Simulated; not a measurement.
# SnS: convergence and level of theory in optics, part 2 of 2

Aim: to see which settings the spectrum of SnS depends on, and what each costs.

DFT, PBE, plane-wave PAW, default files, scalar-relativistic, independent-particle optical response without local fields.

So far, electronic dielectric constant ε∞, mean over x, y and z (by symmetry where fewer were run): step 2 (spectrum) 16.1.

## Step 6: Norm-conserving files

Norm-conserving potentials need a higher cutoff and treat the core region otherwise than PAW, so they check the potentials.

This step: DFT, PBE, plane waves, norm-conserving files, scalar-relativistic, independent-particle optical response without local fields.

The input, input.yaml:

```yaml
crystal:
  lattice:
    - [11.2, 0.0, 0.0]
    - [0.0, 3.987, 0.0]
    - [0.0, 0.0, 4.334]
  atoms:
    - { symbol: Sn, position: [0.8806, 0.75, 0.8802] }
    - { symbol: Sn, position: [0.6194, 0.25, 0.3802] }
    - { symbol: Sn, position: [0.3806, 0.75, 0.6198] }
    - { symbol: Sn, position: [0.1194, 0.25, 0.1198] }
    - { symbol: S, position: [0.1492, 0.75, 0.5207] }
    - { symbol: S, position: [0.3508, 0.25, 0.0207] }
    - { symbol: S, position: [0.6492, 0.75, 0.9793] }
    - { symbol: S, position: [0.8508, 0.25, 0.4793] }
kpoints:
  mp_grid: { grid: [2, 6, 5] }
scf:
  occupations: { method: fixed }
hamiltonian:
  xc: pbe
  pseudopotentials: { kind: nc }
output:
  optics:
    e_range: [0, 20]
    de: 0.05
    sigma: 0.1
    nscf_kmesh: { grid: [4, 6, 6] }
    bands: { spectra_wanted_up_to: 20 }
```

Command:

```bash
> dft run input.yaml --threads 8 --pin off --max-ram 16384MiB --backend cpu --events-out ev --progress --plain --runs-dir out
```

Numbers of over 12 decimals in the logs are rounded to 6 here.

Output:

```text
[...]
Crystal: 8 atoms, lattice volume = 193.532 Å³
Basis set: ecut = 979.609905 eV, 13447 PW (Γ)
Bands: 48, of which v1, the nominal top of the filled ones, is band 40 counted from 1 (39 counted from 0)
[...]
k-points: 24 of 60
[...]
SCF 1 converged in 8 iterations: F = -10033.093849 eV  dr2 = 1.69e-8
[...]
SCF converged after 8 iterations
Free energy (F): -10033.093849 eV
[...]
Fermi energy:    8.339125 eV
[...]
(head of the table of spectra)
# eps_inf(xx yy zz) = 15.488127 17.429573 15.383402
# eps_inf_bands = all
# eps_inf_summed_bands(xx yy zz) = 15.416419 17.357814 15.311264
# eps_inf_completed(xx yy zz) = 15.488127 17.429573 15.383402
# k_sum = mesh_cells
# eps2_relative_error = 0.0011
# eps_inf_relative_error = 0.0037
# f_sum_n_eff(xx yy zz) = 55.197490 55.228593 55.049023 of n_electrons = 80.000000
# f_sum_n_eff_momentum_only(xx yy zz) = 66.767785 66.752189 66.552990
# n_bands = 133
# n_bands_set_by = photon_energy
# valid_up_to_ev = 27.827642
# evaluated_top_ev = 51.200000
# band_completion = completed
# lanczos_steps = 12
# wanted_up_to_ev = 20.000000
# change_inside_cells = 0.0010 (estimated)
```

Run time: 4.1 min. Hardware: 8 threads of Arm Neoverse V1, shared host; peak memory 5.1 GiB.

This step gave:

```
electronic dielectric constant ε∞, mean over x, y and z (by symmetry where fewer were run)                                                          : 16.10
absorption onset, first axis (α over 10⁴ cm⁻¹, or the direct gap if that lies higher)                                                               : 1.281 eV
main peak of Im epsilon, first axis                                                                                                                 : 2.114 eV
centre of weight of the strongest loss peak in the window                                                                                           : 16.64 eV
photocurrent from vertical transitions in a film 500 nm thick on a perfect mirror (two passes), AM1.5G, no front reflection, all carriers collected : 46.55 mA/cm²
least direct gap on the mesh                                                                                                                        : 0.9837 eV
bands summed                                                                                                                                        : 133
program's estimate of the k-sum error in Im epsilon                                                                                                 : 0.11 %
electrons in the f-sum                                                                                                                              : 55.20
```

The Im ε, E ∥ x has structure finer than the step of the table below, so its rows give means over 0.5 eV, whole bins alone (the curve runs from 0 to 20 eV). Peaks (eV: height): base run 2.10: 23.0, 3.70: 21.9; norm-conserving files 2.10: 23.0, 3.70: 21.8.

The runs together, line E ∥ x. Table of Im ε, E ∥ x by photon energy; means over each step:

```tsv
photon energy (eV)	base run	norm-conserving files
0.5	0	0
1.0	0.0983	0.0937
1.5	3.87	3.73
2.0	20.3	20.2
2.5	16.3	16.3
3.0	13.0	13.0
3.5	17.4	17.3
4.0	18.2	18.2
4.5	13.5	13.5
5.0	10.0	10.0
5.5	9.22	9.23
6.0	6.86	6.88
6.5	4.41	4.42
7.0	4.22	4.22
7.5	3.56	3.57
8.0	3.29	3.30
8.5	2.98	2.99
9.0	2.79	2.80
9.5	2.62	2.63
10.0	2.16	2.18
10.5	1.54	1.55
11.0	1.36	1.37
11.5	1.15	1.16
12.0	0.838	0.847
12.5	0.699	0.708
13.0	0.594	0.601
13.5	0.610	0.619
14.0	0.532	0.541
14.5	0.463	0.472
15.0	0.409	0.417
15.5	0.343	0.351
16.0	0.334	0.342
16.5	0.302	0.311
17.0	0.257	0.265
17.5	0.229	0.235
18.0	0.212	0.217
18.5	0.180	0.185
19.0	0.157	0.163
19.5	0.123	0.127
```

ε∞ stays at 16.1, the least direct gap goes from 0.980 to 0.984 eV, the onset stays at 1.28 eV and the main peak stays at 2.11 eV, at 2.1 times the base run's time.

## Step 7: The ladder

Times are for 8 threads of Arm Neoverse V1, shared host. The series side by side:

```tsv
no.	run	electronic dielectric constant ε∞, mean over x, y and z (by symmetry where fewer were run)	least direct gap on the mesh (eV)	absorption onset, first axis (α over 10⁴ cm⁻¹, or the direct gap if that lies higher) (eV)	main peak of Im epsilon, first axis (eV)	time	memory (GiB)
1	spectrum	16.13	0.9799	1.277	2.109	1.9 min	3.6
2	functional LDA	17.14	0.9267	1.223	2.034	1.9 min	3.6
3	functional PBEsol	17.04	0.9211	1.211	2.050	1.9 min	3.6
4	spin-orbit coupling	16.31	0.9660	1.229	2.108	28 min	8.9
5	norm-conserving files	16.10	0.9837	1.281	2.114	4.1 min	5.1
```

## Step 8: Outcome

```yaml
electronic_dielectric_constant_eps_infinity_mean_over_x_y_and_z_by_symmetry_where_fewer_were_run_independent_particles: 16.1
absorption_onset_first_axis_alpha_over_1e4_cm_minus1_or_the_direct_gap_if_that_lies_higher: 1.28 eV
main_peak_of_im_epsilon_first_axis: 2.11 eV
centre_of_weight_of_the_strongest_loss_peak_in_the_window_first_axis: 16.6 eV
photocurrent_from_vertical_transitions_in_a_film_500_nm_thick_on_a_perfect_mirror_two_passes_am1p5g_no_front_reflection_all_carriers_collected: 46.7 mA/cm²
```

ε∞ moves most in “functional LDA” (+6 %), “functional PBEsol” (+6 %) and “spin-orbit coupling” (+1 %). It changes by under 1 % in “norm-conserving files”. The absorption coefficient passes 10⁴ cm⁻¹ at 1.28 eV, in the infrared, so it absorbs across the visible. Across the runs of step 7 the electronic dielectric constant ε∞, mean over x, y and z (by symmetry where fewer were run) runs from 16.1 (norm-conserving files) to 17.1 (functional LDA), while the wall time spans a factor of 15. Excitons and phonon-assisted transitions are missing, and so are local fields; PBE gaps are as a rule too small, which pulls the onset down and ε∞ up. In the base run ε includes the program's bounded estimate of what the bands above those summed add. Spin-orbit coupling is left out of the base run although heavy atoms are present.

[Logs are printed without paths, hosts, clocks, repeated set-up lines and the standing remarks that a program may print on its own settings, such as how far it seeks lower states.]

[Hosts, paths, dates, database ids (printed as entryN), source tags and the programs' standing remarks are cut or masked in the printed files.]
